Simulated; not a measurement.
# VSe2 (P-3m1): Migdal–Eliashberg transition temperature, part 2 of 2

Wanted: λ, ω_log and Tc of VSe2 (P-3m1). The cell shown first is a relaxed one, from steps not shown here.

DFT PBEsol, scalar-relativistic, plane waves, PAW.

So far, coupling constant λ: step 2 (electron–phonon run: q 3×3×1, k 9×9×4, scattering 12×12×8) 1.34.

### 3. Resistivity: q 3×3×2, k 9×9×4, scattering 18×18×8

The next rung changes the q mesh, which sets the reach of the force constants and couplings; the scattering mesh, which samples the Fermi surface.

Input file input.yaml:

```yaml
crystal:
  lattice:
    - [3.2743718804, 0.0, 0.0]
    - [-1.6371859402, 2.8356892299, 0.0]
    - [0.0, 0.0, 6.1500896803]
  atoms:
    - { symbol: V, position: [0.0, 0.0, 0.0] }
    - { symbol: Se, position: [0.3333333333, 0.6666666667, 0.2553785377] }
    - { symbol: Se, position: [0.6666666667, 0.3333333333, 0.7446214623] }
kpoints:
  mp_grid: { grid: [9, 9, 4] }
hamiltonian:
  xc: pbesol
scf:
  occupations: { method: methfessel_paxton, width: 0.2 }
output:
  eigenvalues: true
phonons:
  method: dfpt
  qmesh: [3, 3, 2]
  temperatures: { t_max: 1000, t_step: 50 }
  qpath:
    path:
      - [[0.0, 0.0, 0.0], [0.5, 0.0, 0.0], [0.33333333, 0.33333333, 0.0], [0.0, 0.0, 0.0], [0.0, 0.0, 0.5], [0.5, 0.0, 0.5], [0.33333333, 0.33333333, 0.5], [0.0, 0.0, 0.5]]
      - [[0.5, 0.0, 0.5], [0.5, 0.0, 0.0]]
      - [[0.33333333, 0.33333333, 0.5], [0.33333333, 0.33333333, 0.0]]
    npoints: 10
  electrical_resistivity:
    mesh: [18, 18, 8]
    temperatures: [20.0, 50.0, 77.0, 100.0, 150.0, 200.0, 300.0, 400.0, 600.0, 800.0]
  superconductivity: { mesh: [18, 18, 8] }
```

Command:

```sh
$ dft run input.yaml --threads 4 --pin off --max-ram 10240MiB --backend cpu --events-out ev --progress --plain --runs-dir out
```

Numbers of over 12 decimals in the logs are rounded to 6 here.

Output:

```text
[...]
Crystal: 3 atoms, lattice volume = 57.104 Å³
Basis set: ecut = 420 eV, 1149 PW (Γ), exchange–correlation on 48×48×90 points (8 copies of the dense FFT grid, shifted against one another)
Bands: 27, of which v1, the nominal top of the filled ones, is band 23 counted from 1 (22 counted from 0)
Symmetry: 12 space group operations
k-points: 43 of 324
[...]
SCF iter   1: F=—  HF=-13735.883286 eV  |F-HF|=—  |Δ(HF+E_count)|=         —  Δρ=6.71e-3  dr2=2.63e-2  ethr=1.77e-3  ⟨swp⟩=4.5  Hψ=4024  notcnv=0
[...]
SCF iter  10: F=-13735.879794 eV  HF=-13735.879794 eV  |F-HF|=0.00e0  |Δ(HF+E_count)|=    0.00e0  S|Δr|=    0.00e0  Δρ=4.37e-8  dr2=1.72e-12  ethr=1.00e-12  ⟨swp⟩=4.7  Hψ=4288  notcnv=0
SCF 1 converged in 10 iterations: F = -13735.879794 eV  dr2 = 1.72e-12
[...]
NSCF: frozen V_eff on 43 k-points
[...]
SCF iter   1: F=—  HF=-13735.883286 eV  |F-HF|=—  |Δ(HF+E_count)|=         —  Δρ=6.71e-3  dr2=2.63e-2  ethr=1.77e-3  ⟨swp⟩=4.5  Hψ=4024  notcnv=0
[...]
SCF iter  10: F=-13735.879794 eV  HF=-13735.879794 eV  |F-HF|=1.82e-12  |Δ(HF+E_count)|=    0.00e0  S|Δr|=    0.00e0  Δρ=4.32e-8  dr2=1.75e-12  ethr=1.00e-12  ⟨swp⟩=2.0  Hψ=2257  notcnv=0
SCF 2 converged in 10 iterations: F = -13735.879794 eV  dr2 = 1.75e-12
[...]
SCF converged after 10 iterations
[...]
Free energy (F): -13735.879794 eV
[...]
Internal energy: -13735.875882 eV  (E = F + TS)
E sigma→0 (E₀):  -13735.878816 eV
Entropy (-TS):   -0.003912 eV (-1.304 meV/atom)
Fermi energy:    11.475852 eV
[...]
--- Band table (eV; the first three rows and the last of 43) ---
  k-point 0: bands = [... 19 lower, 10.9578, 11.1204, 11.4016, 11.4016, 12.5717, 12.5717, 14.8411, 14.8411]
  k-point 1: bands = [... 19 lower, 9.4090, 11.3979, 11.3979, 11.8208, 12.4759, 12.4759, 14.9776, 14.9776]
  k-point 2: bands = [... 19 lower, 9.2144, 11.3944, 11.3944, 11.9924, 12.3872, 12.3872, 15.1087, 15.1087]
  k-point 42: bands = [... 19 lower, 7.5811, 8.7965, 8.7965, 12.1255, 12.1255, 12.3649, 14.5313, 14.5313]
[...]
ASR residual: 1.407e-5 → 0.000e0 eV/Å²; symmetrization residual: 1.811e-7 eV/Å²
  ASR residual per site (eV/Å²): 1.41e-5 7.39e-6 7.39e-6
  Γ frequencies (cm⁻¹): 0.00 0.00 0.00 147.75 147.75 218.74 227.02 227.02 366.50
--- Phonons (arbitrary-q DFPT): 6 irreducible q on the 3×3×2 mesh ---
[...]
interpolated dispersion: 93 rows × 9 modes
[...]
--- Electrical resistivity: potentials and phonons of a 3×3×2 supercell ---
[...]
at the Fermi level of each mesh (of a tensor a third of its trace):
[...]
18×18×8                     1.1913              3.5273    1.0761    1.5043          11.571
          9×9×4                     1.1506              3.4530    1.0784    1.5379          11.343
  resistivity on the deck's mesh, µΩ·cm:
[...]
20.00     8.3015e-1              no     5.4701e-1     5.4701e-1      1.3964e0        1.6073e0         8.1644e-1
     50.00      1.1131e1              no      9.0399e0      9.0399e0      1.5313e1        1.5153e1          9.6154e0
     77.00      2.4272e1              no      1.9769e1      1.9769e1      3.3279e1        3.0582e1          2.0904e1
    100.00      3.6349e1              no      2.9365e1      2.9365e1      5.0317e1        4.4309e1          3.1322e1
    150.00      6.3106e1              no      5.0125e1      5.0125e1      8.9067e1        7.4292e1          5.4384e1
    200.00      8.9584e1              no      7.0330e1      7.0330e1      1.2809e2        1.0401e2          7.7216e1
    300.00      1.4192e2              no      1.0956e2      1.0956e2      2.0664e2        1.6317e2          1.2248e2
    400.00      1.9429e2              no      1.4768e2      1.4768e2      2.8751e2        2.2268e2          1.6799e2
    600.00      3.0086e2              no      2.2152e2      2.2152e2      4.5953e2        3.4407e2          2.6098e2
    800.00      4.1054e2              no      2.9314e2      2.9314e2      6.4535e2        4.6924e2          3.5704e2
[...]
not converged in the mesh (λ_tr; the resistivity at 20 K by 17.77 %; the resistivity at 50 K by 13.05 %; the resistivity at 77 K by 14.34 %; the resistivity at 100 K by 13.97 %; the resistivity at 150 K by 12.22 %; the resistivity at 200 K by 10.77 %; the resistivity at 300 K by 10.92 %; the resistivity at 400 K by 12.15 %; the resistivity at 600 K by 14.02 %; the resistivity at 800 K by 15.54 %): between neighbour [...]
  vibrations of 18 cells: unjudged by the run; compare a larger repeat
[...]
--- Superconductivity: potentials and phonons of a 3×3×2 supercell ---
           mesh         λ    ħω_log (meV)  μ* declared at (meV)
        18×18×8    1.0761          11.571               15.889
          9×9×4    1.0784          11.343               15.566
  λ by the species' shares of the modes' patterns: V 0.4552, Se 0.6209
[...]
0.08     11.327        12.358        11.688        11.741        12.657        12.620         12.632
      0.10     10.415        11.269        10.495        10.537        11.533        11.499         11.507
      0.12      9.515        10.223         9.367         9.402        10.474        10.445         10.450
      0.13      9.071         9.715         8.827         8.860         9.968         9.943          9.945
      0.14      8.631         9.217         8.304         8.336         9.478         9.457          9.457
      0.16      7.766         8.250         7.307         7.339         8.545         8.534          8.530
      0.20      6.112         6.437         5.518         5.556         6.866         6.877          6.864
[...]
converged in the mesh: between neighbouring meshes, the two finest first, λ moves by 0.22 % and the anisotropic transition temperature over the full bandwidth at μ* = 0.13 by 1.44 %; converged means that the two finest part by at most 2.00 % and 5.00 %
  vibrations of 18 cells: unjudged by the run; compare a larger repeat
[...]
```

Run time: 6.9 min. Hardware: 4 threads of Arm Neoverse V2, shared host; peak memory 3.2 GiB.

Numbers from this step:

- zero point energy: 0.09491 eV/cell
- highest frequency, solved or plainly interpolated: 366.5 cm⁻¹
- resistivity at 300 K: 141.9 μΩ cm, mean of the axes
- coupling constant λ: 1.076
- density of states at the Fermi level: 1.191 states/eV a spin and cell
- log mean phonon energy ħω_log: 11.57 meV
- transport coupling constant λ_tr: 1.717, 1.717, 1.08 (xx, yy, zz)
- Drude plasma energy: 3.986, 3.986, 2.354 eV (xx, yy, zz)
- resistivity times mean free path: 11.29, 11.29, 26.54 × 10⁻¹⁶ Ω m² (xx, yy, zz)
- second-moment phonon energy ħω₂: 15.89 meV

Transition temperatures:

```tsv
μ*	McMillan Tc (K)	Allen–Dynes Tc (K)	isotropic Fermi-surface Tc (K)	isotropic full bandwidth Tc (K)	anisotropic Fermi-surface Tc (K)	anisotropic full bandwidth Tc (K)	anisotropic narrow window Tc (K)
0.08	11.3	12.4	11.7	11.7	12.7	12.6	12.6
0.1	10.4	11.3	10.5	10.5	11.5	11.5	11.5
0.12	9.51	10.2	9.37	9.4	10.5	10.4	10.4
0.13	9.07	9.71	8.83	8.86	9.97	9.94	9.95
0.14	8.63	9.22	8.3	8.34	9.48	9.46	9.46
0.16	7.77	8.25	7.31	7.34	8.54	8.53	8.53
0.2	6.11	6.44	5.52	5.56	6.87	6.88	6.86
```

The Eliashberg function α²F has structure finer than the step of the table below, so its rows give means over 1 meV, whole bins alone (the curve runs from 0.178 to 45.3 meV). Peaks (meV: height): α²F 9.1: 0.839, 14.0: 0.356, 19.3: 0.340, 21.5: 0.488, 22.9: 0.500, 23.6: 0.427, 29.6: 0.613; α²F tr 9.1: 1.31, 21.5: 0.639, 22.9: 0.948, 23.6: 0.683, 30.0: 0.930, 36.7: 0.250.

Eliashberg function α²F against phonon energy; means over each step:

```tsv
phonon energy (meV)	α²F	α²F tr
1	3.8e-4	8.2e-5
2	0.00314	0.00204
3	0.0107	0.0107
4	0.0300	0.0325
5	0.0608	0.0728
6	0.145	0.212
7	0.371	0.627
8	0.489	0.795
9	0.722	1.15
10	0.517	0.756
11	0.325	0.405
12	0.240	0.272
13	0.235	0.248
14	0.289	0.292
15	0.151	0.156
16	0.0272	0.0293
17	0	0
18	0.0198	0.0170
19	0.214	0.237
20	0.230	0.262
21	0.308	0.381
22	0.331	0.424
23	0.334	0.581
24	0.331	0.503
25	0.189	0.240
26	0.102	0.126
27	0.100	0.105
28	0.0640	0.0593
29	0.223	0.256
30	0.427	0.639
31	0.0436	0.0527
32	0.0138	0.0113
33	0.0294	0.0270
34	0.0475	0.0492
35	0.0714	0.0806
36	0.118	0.139
37	0.173	0.201
38	0.0837	0.0969
39	0.0547	0.0669
40	0.0425	0.0553
41	0.0364	0.0504
42	0.0341	0.0493
43	0.0349	0.0502
44	0.0324	0.0470
```

The Eliashberg function α²F has structure finer than the step of the table below, so its rows give means over 2 meV, whole bins alone (the curve runs from 0.178 to 45.3 meV). Peaks (meV: height): α²F 9.1: 0.839, 14.0: 0.356, 19.3: 0.340, 21.5: 0.488, 22.9: 0.500, 23.6: 0.427, 29.6: 0.613; V 9.1: 0.392, 14.0: 0.158, 19.3: 0.0901, 21.5: 0.0904, 23.6: 0.142, 29.6: 0.273, 36.7: 0.155; Se 9.1: 0.447, 14.0: 0.198, 19.3: 0.249, 21.5: 0.398, 22.9: 0.434, 23.6: 0.285, 29.6: 0.34.

Table of Eliashberg function α²F by phonon energy; means over each step:

```tsv
phonon energy (meV)	α²F	V	Se
2	0.00356	9.5e-4	0.00258
4	0.0314	0.0127	0.0188
6	0.173	0.0802	0.0931
8	0.523	0.244	0.279
10	0.532	0.247	0.285
12	0.249	0.109	0.140
14	0.249	0.107	0.142
16	0.0465	0.0187	0.0278
18	0.0447	0.00382	0.0408
20	0.247	0.0484	0.199
22	0.337	0.0642	0.273
24	0.314	0.0849	0.229
26	0.114	0.0384	0.0755
28	0.0809	0.0331	0.0478
30	0.317	0.142	0.175
32	0.0171	0.0113	0.00582
34	0.0475	0.0338	0.0138
36	0.127	0.0921	0.0345
38	0.0955	0.0706	0.0249
40	0.0434	0.0324	0.0110
42	0.0344	0.0256	0.00882
44	0.0279	0.0206	0.00725
```

Anisotropic full-bandwidth solution, weighted at the Fermi level. Gaps:

```tsv
mu*	T (K)	mean gap (meV)	5 % (meV)	95 % (meV)	mean Z
0.1	2.87	1.83	1.3	2.38	2.03
0.1	5.75	1.75	1.24	2.27	2.03
0.1	8.62	1.42	1.01	1.85	2.04
0.1	10.3	0.969	0.689	1.25	2.06
0.13	2.49	1.53	1.04	2.04	2.04
0.13	4.97	1.45	0.991	1.94	2.04
0.13	7.46	1.18	0.802	1.57	2.05
0.13	8.95	0.804	0.546	1.07	2.07
0.16	2.13	1.26	0.823	1.73	2.05
0.16	4.27	1.2	0.778	1.64	2.05
0.16	6.4	0.972	0.626	1.33	2.06
0.16	7.68	0.661	0.425	0.903	2.07
```

The dTc/da2F by phonon energy:

```tsv
phonon energy (meV)	dTc/da2F (K/meV)
2	2.06
4	2.97
6	3.15
8	3.03
10	2.83
12	2.63
14	2.43
16	2.25
18	2.08
20	1.93
22	1.80
24	1.68
26	1.58
28	1.48
30	1.39
32	1.31
34	1.24
36	1.17
38	1.11
40	1.06
42	1.00
44	0.956
```

The share of the Fermi-level states by lambda of a state:

```tsv
lambda of a state	share of the Fermi-level states
0.577	1.0e-4
0.638	0.0561
0.698	0.251
0.759	0.0448
0.819	0.0468
0.879	0.0325
0.940	0.0143
1.000	0.0363
1.060	0.064
1.120	0.016
1.180	0.0414
1.240	0.0555
1.300	0.0572
1.360	0.0277
1.420	0.0373
1.480	0.0687
1.540	0.036
1.600	0.0341
1.660	0.0635
1.720	0.0156
1.780	0.0015
1.850	0
1.910	0
1.970	0
```

### 4. Summary of results

| Property | Result |
| --- | --- |
| meshes | q 3×3×2, k 9×9×4, scattering 18×18×8 |
| coupling constant λ | 1.08 |
| log mean phonon energy ħω_log | 11.6 meV |
| Allen–Dynes Tc at μ* = 0.1 | 11.3 K |
| Allen–Dynes Tc at μ* = 0.13 | 9.71 K |
| anisotropic Eliashberg Tc at μ* = 0.1 | 11.5 K |
| anisotropic Eliashberg Tc at μ* = 0.13 | 9.94 K |

What this shows: In the last run (PBEsol, q 3×3×2, k 9×9×4, scattering 18×18×8), with λ = 1.1 and ħω_log = 11.6 meV, Tc at μ* = 0.13 is 9.1 K by McMillan's formula, 9.7 K by Allen and Dynes's and 9.9 K by the anisotropic Eliashberg equations. Raising μ* from 0.10 to 0.16 lowers the Allen–Dynes value from 11 to 8.2 K. The mean gap at a quarter of Tc gives 2Δ/k_B Tc = 3.57, against 3.53 in weak-coupling theory. The gap spreads from 1.0 to 2.0 meV over nine tenths of the Fermi surface. The run's transport test calls it not converged in the mesh; ρ(300 K) moves by 11 % in the component that moves most. In 1 of the runs shown, the last among them, the self-energy step met imaginary modes and the program fell back to plain Fourier phonons, a sign of a lattice near an instability that the q mesh may not hold. Over the runs, λ takes the values 1.34 and 1.08, in the order shown. μ* is a typed number, phonons are harmonic, and spin fluctuations are left out; at μ* = 0.13 McMillan's formula turns 1 % in λ into about 1.6 % in Tc.

[Logs are printed without paths, hosts, clocks, repeated set-up lines and the standing remarks that a program may print on its own settings, such as how far it seeks lower states.]

[Hosts, paths, dates, database ids (printed as entryN), source tags and the programs' standing remarks are cut or masked in the printed files.]
